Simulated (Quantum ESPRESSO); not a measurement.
# Angle-resolved view of the (001) face of hcp Mg (6-atom slab), part 6 of 6

Wanted: the bands by layer, the work function or ionisation potential, and valence spectra of the (001) face of hcp Mg (6-atom slab).

From the literature, measured:
- Work function, clean Mg(0001) work function: 3.84 eV (clean Mg surface, quoted literature value; literature value quoted for comparison; surface orientation of the measured sample not stated explicitly). Quoted in “O adsorption and incipient oxidation of the Mg(0001) surface”, 2003, arxiv:cond-mat/0307038.
- Relaxation, expansion of first interlayer distance relative to bulk spacing: 1.7 % (clean Mg(0001), quoted literature value; literature value quoted for comparison; temperature not stated). Quoted in “O adsorption and incipient oxidation of the Mg(0001) surface”, 2003, arxiv:cond-mat/0307038.

Quantum ESPRESSO 7.5; DFT, PBEsol, plane waves, ultrasoft GBRV pseudopotentials, scalar-relativistic.

So far, work function, upper face (eV): step 7 (planar potential and vacuum level) 3.77.

## Step 8: Bands by layer

The bands are solved at chosen points on the fixed potential, and their plane-wave coefficients give each state's share by layer.

bands.in

```
&control
  calculation = 'bands'
  prefix = 'pes'
  outdir = './tmp'
  pseudo_dir = './pp'
  verbosity = 'high'
/
&system
  ibrav = 0
  nat = 6
  ntyp = 1
  ecutwfc = 40.0
  ecutrho = 200.0
  occupations = 'smearing'
  nbnd = 39
  smearing = 'fd'
  degauss = 0.00367
/
&electrons
  conv_thr = 3.6e-08
  mixing_beta = 0.3
  electron_maxstep = 120
  mixing_mode = 'local-TF'
  diago_full_acc = .true.
/
ATOMIC_SPECIES
Mg 24.3050 mg_pbesol_v1.4.uspp.F.UPF
CELL_PARAMETERS angstrom
 3.209299960 0.000000000 0.000000000
 -1.604649980 2.779334000 0.000000000
 0.000000000 0.000000000 29.025749650
ATOMIC_POSITIONS crystal
Mg 0.333333330 0.666666670 0.722364560
Mg 0.666666670 0.333333330 0.632530680
Mg 0.333333330 0.666666670 0.544876530
Mg 0.666666670 0.333333330 0.455123470
Mg 0.333333330 0.666666670 0.367469320
Mg 0.666666670 0.333333330 0.277635440
K_POINTS crystal
48
 0.33333333 0.33333333 0.00000000 1
 0.31666667 0.31666667 0.00000000 1
 0.30000000 0.30000000 0.00000000 1
 0.28333333 0.28333333 0.00000000 1
 0.26666667 0.26666667 0.00000000 1
 0.25000000 0.25000000 0.00000000 1
 ! [... 40 more points ...]
 0.36666667 0.26666667 0.00000000 1
 0.35000000 0.30000000 0.00000000 1
```

Launch:

```console
> OMP_NUM_THREADS=1 mpirun -n 4 pw.x -nk 4 -in bands.in > bands.out
```

Output:

```text
[banner, memory and clock lines left out]
Program PWSCF v.7.5 starts

          URL

     Atomic positions and unit cell read from directory:
     ./tmp/pes.save/

     Message from routine setup:
     using ibrav=0 with symmetry is DISCOURAGED, use correct ibrav instead

     G-vector sticks info

     bravais-lattice index     =            0
     lattice parameter (alat)  =       6.0647  a.u.
     unit-cell volume          =    1747.1536 (a.u.)^3
     number of atoms/cell      =            6
     number of atomic types    =            1
     number of electrons       =        60.00
     number of Kohn-Sham states=           39
     kinetic-energy cutoff     =      40.0000  Ry
     charge density cutoff     =     200.0000  Ry
     Exchange-correlation= SLA  PW   PSX  PSC
                           (   1   4  10   8   0   0   0)

     celldm(1)=   6.064698  celldm(2)=   0.000000  celldm(3)=   0.000000
     celldm(4)=   0.000000  celldm(5)=   0.000000  celldm(6)=   0.000000

     crystal axes: (cart. coord. in units of alat)
               a(1) = (   1.000000   0.000000   0.000000 )
               a(2) = (  -0.500000   0.866025   0.000000 )
               a(3) = (   0.000000   0.000000   9.044262 )

     reciprocal axes: (cart. coord. in units 2 pi/alat)
               b(1) = (  1.000000  0.577351 -0.000000 )
               b(2) = (  0.000000  1.154701  0.000000 )
               b(3) = (  0.000000 -0.000000  0.110567 )

     PseudoPot. # 1 for Mg read from file:
     ./pp/mg_pbesol_v1.4.uspp.F.UPF
     Pseudo is Ultrasoft, Zval = 10.0
     Generated by new atomic code, or converted to UPF format
     Using radial grid of  821 points,  7 beta functions with:
                l(1) =   0
                l(2) =   0
                l(3) =   0
                l(4) =   1
                l(5) =   1
                l(6) =   2
                l(7) =   2
     Q(r) pseudized with  8 coefficients,  rinner =    1.200   1.200   1.200
                                                       1.200   1.200

     atomic species   valence    mass     pseudopotential
     Mg               10.00    24.30500     Mg( 1.00)

     12 Sym. Ops., with inversion, found

                                    s                        frac. trans.

      isym =  1     identity

 cryst.   s( 1) = (     1          0          0      )
                  (     0          1          0      )
                  (     0          0          1      )

 cart.    s( 1) = (  1.0000000 -0.0000000  0.0000000 )
                  (  0.0000000  1.0000000  0.0000000 )
                  (  0.0000000  0.0000000  1.0000000 )

      isym =  2     180 deg rotation - cart. axis [1,0,0]

 cryst.   s( 2) = (     1          0          0      )
                  (    -1         -1          0      )
                  (     0          0         -1      )

 cart.    s( 2) = (  1.0000000  0.0000000  0.0000000 )
                  (  0.0000000 -1.0000000  0.0000000 )
                  (  0.0000000  0.0000000 -1.0000000 )

      isym =  3     120 deg rotation - cryst. axis [0,0,1]

 cryst.   s( 3) = (     0          1          0      )
                  (    -1         -1          0      )
                  (     0          0          1      )

 cart.    s( 3) = ( -0.5000000 -0.8660258  0.0000000 )
[...]
isym =  4     120 deg rotation - cryst. axis [0,0,-1]

 cryst.   s( 4) = (    -1         -1          0      )
[...]
cart.    s( 4) = ( -0.5000000  0.8660258  0.0000000 )
[...]
isym =  5     180 deg rotation - cryst. axis [0,1,0]

 cryst.   s( 5) = (    -1         -1          0      )
[...]
cart.    s( 5) = ( -0.5000000 -0.8660258  0.0000000 )
[...]
isym =  6     180 deg rotation - cryst. axis [1,1,0]

 cryst.   s( 6) = (     0          1          0      )
[...]
cart.    s( 6) = ( -0.5000000  0.8660258  0.0000000 )
[...]
isym =  7     inversion

 cryst.   s( 7) = (    -1          0          0      )
[...]
cart.    s( 7) = ( -1.0000000  0.0000000  0.0000000 )
[...]
isym =  8     inv. 180 deg rotation - cart. axis [1,0,0]

 cryst.   s( 8) = (    -1          0          0      )
[...]
cart.    s( 8) = ( -1.0000000 -0.0000000  0.0000000 )
[...]
isym =  9     inv. 120 deg rotation - cryst. axis [0,0,1]

 cryst.   s( 9) = (     0         -1          0      )
[...]
cart.    s( 9) = (  0.5000000  0.8660258  0.0000000 )
[...]
isym = 10     inv. 120 deg rotation - cryst. axis [0,0,-1]

 cryst.   s(10) = (     1          1          0      )
[...]
cart.    s(10) = (  0.5000000 -0.8660258  0.0000000 )
[...]
isym = 11     inv. 180 deg rotation - cryst. axis [0,1,0]

 cryst.   s(11) = (     1          1          0      )
[...]
cart.    s(11) = (  0.5000000  0.8660258  0.0000000 )
[...]
(  0.0000000  0.0000000  1.0000000 )

      isym = 12     inv. 180 deg rotation - cryst. axis [1,1,0]

 cryst.   s(12) = (     0         -1          0      )
                  (    -1          0          0      )
                  (     0          0          1      )

[...]
k(    4) = (   0.2833333   0.4907480   0.0000000), wk =   0.0416667
        k(    5) = (   0.2666667   0.4618804   0.0000000), wk =   0.0416667
        k(    6) = (   0.2500000   0.4330129   0.0000000), wk =   0.0416667
        k(    7) = (   0.2333333   0.4041454   0.0000000), wk =   0.0416667
        k(    8) = (   0.2166667   0.3752779   0.0000000), wk =   0.0416667
        k(    9) = (   0.2000000   0.3464103   0.0000000), wk =   0.0416667
        k(   10) = (   0.1833333   0.3175428   0.0000000), wk =   0.0416667
[...]
cryst. coord.
[...]
k(   44) = (   0.4166667   0.1666667   0.0000000), wk =   0.0416667
        k(   45) = (   0.4000000   0.2000000   0.0000000), wk =   0.0416667
        k(   46) = (   0.3833333   0.2333333   0.0000000), wk =   0.0416667
        k(   47) = (   0.3666667   0.2666667   0.0000000), wk =   0.0416667
        k(   48) = (   0.3500000   0.3000000   0.0000000), wk =   0.0416667

     Dense  grid:    83617 G-vectors     FFT dimensions: (  27,  27, 250)

     Smooth grid:    59585 G-vectors     FFT dimensions: (  25,  25, 225)

     Dynamical RAM for                 wfc:       4.44 MB

     Dynamical RAM for     wfc (w. buffer):       4.44 MB

     Dynamical RAM for           str. fact:       1.28 MB

     Dynamical RAM for           local pot:       0.00 MB

     Dynamical RAM for          nlocal pot:      12.98 MB

     Dynamical RAM for                qrad:       1.51 MB

     Dynamical RAM for          rho,v,vnew:       8.00 MB

     Dynamical RAM for           G-vectors:       5.24 MB

     Dynamical RAM for          h,s,v(r/c):       0.28 MB

     Dynamical RAM for          <psi|beta>:       0.07 MB

     Dynamical RAM for                 psi:       8.88 MB

     Dynamical RAM for                hpsi:       8.88 MB

     Dynamical RAM for                spsi:       8.88 MB

     Dynamical RAM for      wfcinit/wfcrot:       8.92 MB

     Dynamical RAM for           addusdens:      68.26 MB

     The potential is recalculated from file :
     ./tmp/pes.save/charge-density

     negative rho (up, down):  3.636E-05 0.000E+00
     Starting wfcs are   30 randomized atomic wfcs +    9 random wfcs

     Band Structure Calculation
     Davidson diagonalization with overlap

     Computing kpt #:     1  of    12 on this pool

     Computing kpt #:     2  of    12 on this pool

     Computing kpt #:     3  of    12 on this pool

     Computing kpt #:     4  of    12 on this pool

     Computing kpt #:     5  of    12 on this pool

     Computing kpt #:     6  of    12 on this pool

     Computing kpt #:     7  of    12 on this pool

     Computing kpt #:     8  of    12 on this pool

     Computing kpt #:     9  of    12 on this pool

     Computing kpt #:    10  of    12 on this pool

     Computing kpt #:    11  of    12 on this pool

     Computing kpt #:    12  of    12 on this pool

     ethr =  6.00E-11,  avg # of iterations = 34.9

     End of band structure calculation

          k = 0.3333 0.5774 0.0000 (  7512 PWs)   bands (ev):

   -74.7556 -74.7556 -74.5090 -74.5090 -74.4950 -74.4950 -41.7363 -41.7363
   -41.7082 -41.7082 -41.7081 -41.7081 -41.4800 -41.4800 -41.4791 -41.4747
   -41.4699 -41.4699 -41.4598 -41.4596 -41.4583 -41.4583 -41.4572 -41.4572
     0.6467   0.6595   0.6595   0.9937   0.9937   1.0100   1.5446   1.5446
     1.6252   2.3971   3.0191   3.0191   3.4604   3.9708   3.9708

          k = 0.3167 0.5485 0.0000 (  7520 PWs)   bands (ev):

   -74.7556 -74.7556 -74.5090 -74.5089 -74.4950 -74.4950 -41.7363 -41.7363
   -41.7092 -41.7092 -41.7070 -41.7070 -41.4806 -41.4803 -41.4783 -41.4743
   -41.4703 -41.4696 -41.4600 -41.4598 -41.4582 -41.4581 -41.4570 -41.4569
     0.0715   0.4369   0.9606   0.9665   1.0063   1.3143   1.3337   1.5803
     1.9082   2.3325   3.0913   3.1472   3.2832   4.0151   4.2647

          k = 0.3000 0.5196 0.0000 (  7514 PWs)   bands (ev):

   -74.7557 -74.7557 -74.5091 -74.5089 -74.4951 -74.4951 -41.7363 -41.7363
   -41.7100 -41.7100 -41.7058 -41.7058 -41.4812 -41.4808 -41.4772 -41.4736
[...]
2.2491   2.4916   2.7547   3.3746   3.5758   4.0000   4.2794

          k = 0.2833 0.4907 0.0000 (  7524 PWs)   bands (ev):

[...]
2.5441   2.6457   2.8092   3.4885   3.7895   3.9321   4.2901

          k = 0.2667 0.4619 0.0000 (  7520 PWs)   bands (ev):

[...]
2.7362   3.0333   3.1316   3.2173   3.8626   4.1469   4.3284

          k = 0.2500 0.4330 0.0000 (  7508 PWs)   bands (ev):

[...]
3.0437   3.0615   3.4120   3.4921   3.6138   4.5509   4.7499

          k = 0.2333 0.4041 0.0000 (  7492 PWs)   bands (ev):

[...]
3.2206   3.3603   3.5405   3.9296   4.0634   4.8761   5.1025

          k = 0.2167 0.3753 0.0000 (  7472 PWs)   bands (ev):

[...]
3.5075   3.8543   3.9612   4.4174   4.5295   4.7549   5.4521

          k = 0.2000 0.3464 0.0000 (  7450 PWs)   bands (ev):

[...]
4.0342   4.3620   4.3787   4.7734   4.9290   5.0598   5.6334

          k = 0.1833 0.3175 0.0000 (  7456 PWs)   bands (ev):

[...]
4.5892   4.5926   4.9321   5.1161   5.4441   5.5342   5.6672

[...]
k = 0.4167 0.4330 0.0000 (  7508 PWs)   bands (ev):

[...]
2.4934   2.5477   3.5156   3.7810   4.5404   4.6410   4.9184

          k = 0.4000 0.4619 0.0000 (  7514 PWs)   bands (ev):

[...]
2.6182   2.6573   3.0896   3.9307   4.0146   4.4422   4.6653

          k = 0.3833 0.4907 0.0000 (  7524 PWs)   bands (ev):

[...]
2.5164   2.5368   2.8487   3.6049   3.8722   4.1181   4.6411

          k = 0.3667 0.5196 0.0000 (  7510 PWs)   bands (ev):

[...]
0.1060   0.1250   0.4628   0.4888   1.0503   1.0703   1.8420   2.0256
     2.0345   2.1654   3.0604   3.3195   3.5437   3.9831   4.3535

          k = 0.3500 0.5485 0.0000 (  7526 PWs)   bands (ev):

   -74.7556 -74.7556 -74.5090 -74.5089 -74.4950 -74.4950 -41.7363 -41.7363
   -41.7093 -41.7093 -41.7070 -41.7070 -41.4808 -41.4801 -41.4783 -41.4743
   -41.4703 -41.4696 -41.4600 -41.4600 -41.4582 -41.4581 -41.4570 -41.4569
     0.3634   0.3799   0.7188   0.7344   1.2441   1.2755   1.3210   1.6321
     1.9377   2.2674   2.9796   3.3021   3.3874   3.7367   4.4323

     XML data file, pseudopotentials, collected wavefunctions

                                        0.00s GPU  (     480 calls)
```

Wall time 25 s (4 MPI ranks of Intel Xeon Platinum 8488C (Sapphire Rapids), shared host).

A(k,E), total over k along the path and E. Zero: Fermi level.

Values in eV⁻¹, 12 rows by 16 columns, each cell a mean:
```
2.9 3.0 3.3 0.4 1.0 0.9 0.4 0.7 1.0 0.6 1.8 1.1 1.9 2.2 2.4 3.0
2.7 4.2 1.3 0.8 0.6 0.2 0.7 0.5 0.3 1.0 1.7 2.2 1.0 0.8 2.8 2.1
3.2 2.6 0.8 0.6 0.5 1.0 1.0 1.0 0.9 0.2 1.3 2.1 2.1 1.6 2.0 3.3
5.0 1.2 0.8 0.8 0.8 0.1 0.1 0.1 0.3 1.0 0.9 1.9 2.0 2.0 1.9 4.8
1.5 1.1 0.9 0.8 0.7 1.1 1.1 1.1 0.8 0.9 0.7 1.4 2.7 3.0 4.0 2.3
0.5 1.7 0.9 0.7 0.8 1.1 0.8 1.0 1.0 0.5 0.9 1.2 3.2 3.4 1.1 0.1
0.0 1.2 1.4 0.9 1.1 0.2 0.3 0.2 0.6 0.9 1.0 1.7 0.6 0.1 0.0 0.0
0.0 0.1 1.8 1.2 0.8 1.0 1.0 1.1 0.7 1.1 1.3 1.2 0.0 0.0 0.0 0.0
0.0 0.0 0.6 1.6 1.3 1.2 1.0 1.1 1.2 1.3 1.6 0.1 0.0 0.0 0.0 0.0
0.0 0.0 0.0 0.9 1.9 1.4 1.1 1.1 1.6 1.7 0.2 0.0 0.0 0.0 0.0 0.0
0.0 0.0 0.0 0.0 0.7 1.8 2.1 2.0 1.3 0.2 0.0 0.0 0.0 0.0 0.0 0.0
0.0 0.0 0.0 0.0 0.0 0.1 0.2 0.1 0.0 0.0 0.0 0.0 0.0 0.0 0.0 0.0
```
Columns: k along the path (Å⁻¹) from 0 to 3.09; rows upwards: E (eV) from -7.7 to 2.97.

A(k,E), top over k along the path and E. Zero: Fermi level.

Values in eV⁻¹, 12 rows by 16 columns, each cell a mean:
```
0.58 0.68 0.50 0.11 0.28 0.25 0.12 0.19 0.29 0.15 0.33 0.26 0.45 0.48 0.41 0.56
0.54 0.70 0.21 0.19 0.15 0.06 0.21 0.13 0.07 0.24 0.28 0.50 0.21 0.17 0.49 0.41
0.75 0.28 0.17 0.13 0.11 0.25 0.25 0.25 0.22 0.04 0.25 0.40 0.42 0.31 0.42 0.75
0.57 0.24 0.17 0.18 0.20 0.02 0.02 0.02 0.08 0.23 0.19 0.28 0.43 0.44 0.46 0.69
0.18 0.25 0.18 0.17 0.16 0.25 0.26 0.26 0.20 0.19 0.14 0.25 0.58 0.66 0.52 0.17
0.03 0.28 0.22 0.15 0.19 0.24 0.18 0.22 0.23 0.10 0.19 0.29 0.34 0.27 0.06 0.01
0.00 0.12 0.31 0.20 0.22 0.05 0.06 0.04 0.12 0.17 0.25 0.28 0.04 0.01 0.01 0.00
0.00 0.01 0.23 0.28 0.19 0.21 0.21 0.22 0.15 0.26 0.26 0.11 0.00 0.00 0.00 0.00
0.00 0.00 0.04 0.25 0.30 0.28 0.25 0.27 0.28 0.27 0.16 0.01 0.00 0.00 0.00 0.00
0.00 0.00 0.00 0.07 0.26 0.30 0.25 0.26 0.30 0.17 0.01 0.00 0.00 0.00 0.00 0.00
0.00 0.00 0.00 0.00 0.04 0.17 0.22 0.20 0.10 0.01 0.00 0.00 0.00 0.00 0.00 0.00
0.00 0.00 0.00 0.00 0.00 0.01 0.01 0.01 0.00 0.00 0.00 0.00 0.00 0.00 0.00 0.00
```
Columns: k along the path (Å⁻¹) from 0 to 3.09; rows upwards: E (eV) from -7.7 to 2.97.

A(k,E), middle over k along the path and E. Zero: Fermi level.

Ten even steps from '0' (0.00 eV⁻¹) to '9' (1.29 eV⁻¹), each cell a mean:
```
522232000000000000042111011425
332552100000000000001111212154
335620110000000000222110000333
143310001000000021003212355411
225201000111111100012413210141
454010100000000000100151012127
750100010000000001001212100354
720100001100000110010221135339
111010010011111000002024421560
022002001000000010010023268400
002200200111111100110125720000
002110020000000002101221000000
000221002200000120002120000000
000112000133222100021300000000
000020201000000000213100000000
000003130010001102121000000000
000000203200000131220000000000
000000130133333202200000000000
000000003100000131000000000000
000000000333333300000000000000
000000000000110000000000000000
000000000000000000000000000000
```
Columns: k along the path (Å⁻¹) from 0 to 3.09; rows upwards: E (eV) from -7.7 to 2.97.

Peaks of A(k,E) at the labelled points: for each region the eleven nearest the zero at most, each over 6 % of that point's highest, and the highest may be left out; weight and spread sum the levels within three half widths or 0.3 eV, so near peaks share levels. Peaks of the spectral function, the first 40 of 76 rows:

| point | weight on | E (eV) | A (1/eV) | weight near the peak | rms spread of levels (eV) |
| --- | --- | --- | --- | --- | --- |
| K | total | -0.48 | 19.24 | 3 | 0.006 |
| K | total | -0.14 | 18.98 | 3 | 0.008 |
| K | total | 0.42 | 14.72 | 3 | 0.038 |
| K | total | 1.26 | 6.532 | 1 | 0 |
| K | total | 1.88 | 12.72 | 2 | 0 |
| K | total | 2.32 | 6.541 | 1 | 0 |
| K | total | 2.84 | 12.84 | 2 | 0 |
| K | top | -0.48 | 0.854 | 0.126 | 0.006 |
| K | top | -0.14 | 2.253 | 0.36 | 0.008 |
| K | top | 0.42 | 4.388 | 0.865 | 0.036 |
| K | top | 1.26 | 1.641 | 0.253 | 0 |
| K | top | 1.88 | 2.31 | 0.362 | 0 |
| K | top | 2.32 | 1.321 | 0.203 | 0 |
| K | top | 2.84 | 2.31 | 0.36 | 0 |
| K | middle | -0.48 | 5.329 | 0.846 | 0.006 |
| K | middle | -0.14 | 1.135 | 0.158 | 0.006 |
| K | middle | 0.42 | 2.282 | 0.52 | 0.04 |
| K | middle | 0.48 | 2.065 | 0.52 | 0.04 |
| K | middle | 1.26 | 0.458 | 0.067 | 0 |
| K | middle | 1.88 | 1.652 | 0.259 | 0 |
| K | middle | 2.32 | 1.214 | 0.186 | 0 |
| K | middle | 2.84 | 3.134 | 0.49 | 0 |
| Γ | total | -6.74 | 6.453 | 1 | 0 |
| Γ | total | -6.34 | 6.487 | 1 | 0 |
| Γ | total | -5.66 | 6.239 | 1 | 0 |
| Γ | total | -4.82 | 6.407 | 1 | 0 |
| Γ | total | -3.68 | 6.288 | 1 | 0 |
| Γ | total | -2.32 | 6.31 | 1 | 0 |
| Γ | total | -1.12 | 6.335 | 1 | 0 |
| Γ | total | 0.6 | 6.23 | 1 | 0 |
| Γ | total | 2.06 | 6.29 | 1 | 0 |
| Γ | top | -6.74 | 0.313 | 0.046 | 0 |
| Γ | top | -6.34 | 0.948 | 0.147 | 0 |
| Γ | top | -5.66 | 1.462 | 0.235 | 0 |
| Γ | top | -4.82 | 1.562 | 0.244 | 0 |
| Γ | top | -3.68 | 1.27 | 0.202 | 0 |
| Γ | top | -2.32 | 1.38 | 0.219 | 0 |
| Γ | top | -1.12 | 1.504 | 0.238 | 0 |
| Γ | top | 0.6 | 1.547 | 0.248 | 0 |
| Γ | top | 2.06 | 1.777 | 0.283 | 0 |

States with weight above 0.08 nearest the zero at K of the zone, within the window kept, -6.7 to 3.0 eV (levels that the program groups as degenerate share a row):

| E (eV) | weight, total | weight, top | weight, middle |
| --- | --- | --- | --- |
| -0.49 | 1.00 | 0.05 | 0.28 |
| -0.47 | 2.00 | 0.08 | 0.57 |
| -0.14 | 2.00 | 0.21 | 0.14 |
| -0.12 | 1.00 | 0.15 | 0.02 |
| 0.41 | 2.00 | 0.62 | 0.29 |
| 0.49 | 1.00 | 0.24 | 0.23 |
| 1.26 | 1.00 | 0.25 | 0.07 |
| 1.89 | 2.00 | 0.36 | 0.26 |
| 2.33 | 1.00 | 0.20 | 0.19 |
| 2.84 | 2.00 | 0.36 | 0.49 |

States with weight above 0.08 nearest the zero at Γ of the zone, within the window kept, -6.7 to 3.0 eV (levels that the program groups as degenerate share a row):

| E (eV) | weight, total | weight, top | weight, middle |
| --- | --- | --- | --- |
| -6.74 | 1.00 | 0.05 | 0.30 |
| -6.34 | 1.00 | 0.15 | 0.02 |
| -5.67 | 1.00 | 0.23 | 0.25 |
| -4.82 | 1.00 | 0.24 | 0.07 |
| -3.67 | 1.00 | 0.20 | 0.21 |
| -2.31 | 1.00 | 0.22 | 0.11 |
| -1.12 | 1.00 | 0.24 | 0.12 |
| 0.59 | 1.00 | 0.25 | 0.16 |
| 2.05 | 1.00 | 0.28 | 0.07 |

States with weight above 0.08 nearest the zero at M of the zone, within the window kept, -6.7 to 3.0 eV (levels that the program groups as degenerate share a row):

| E (eV) | weight, total | weight, top | weight, middle |
| --- | --- | --- | --- |
| -2.00 | 1.00 | 0.04 | 0.28 |
| -1.99 | 1.00 | 0.04 | 0.29 |
| -1.64 | 1.00 | 0.14 | 0.03 |
| -1.61 | 1.00 | 0.13 | 0.03 |
| -1.04 | 1.00 | 0.26 | 0.21 |
| -0.99 | 1.00 | 0.26 | 0.21 |
| -0.05 | 1.00 | 0.23 | 0.10 |
| 0.04 | 1.00 | 0.22 | 0.08 |
| 0.98 | 1.00 | 0.20 | 0.20 |
| 1.11 | 1.00 | 0.19 | 0.23 |

## Step 9: Outcome

| Quantity | Value |
| --- | --- |
| work function | 3.77 eV |

In words: The Fermi level of the (001) face of hcp Mg (6-atom slab) lies 3.77 eV below the vacuum. No level with weight over 0.3 between −3.0 and 3.0 eV at the labelled points has over 36 % of its weight in the top region and under 6 % in the middle, the test used here for a surface state; levels near these limits can still be surface states of a thicker slab. Against experiment, the work function is 3.77 eV here and 3.84 eV measured (quoted in “O adsorption and incipient oxidation of the Mg(0001) surface”, 2003, arxiv:cond-mat/0307038), 0.07 eV lower in the calculation. Small or evenly spaced maxima in the DOS and spectra can be ripples of the k-mesh or the slab's few quantum-well levels. The slab's own atoms span 12.9 Å, so bulk bands appear as a few quantum-well levels, and states of the two faces can mix.

[Logs are printed without paths, hosts, clocks, repeated set-up lines and the standing remarks that a program may print on its own settings, such as how far it seeks lower states.]

[Hosts, paths, dates, database ids (printed as entryN), source tags and the programs' standing remarks are cut or masked in the printed files.]

[Maps of the electrostatic potential energy from the unnamed code leave out the sawtooth potential of an applied field or a dipole correction, so their vacuum need not be flat; work functions include it.]
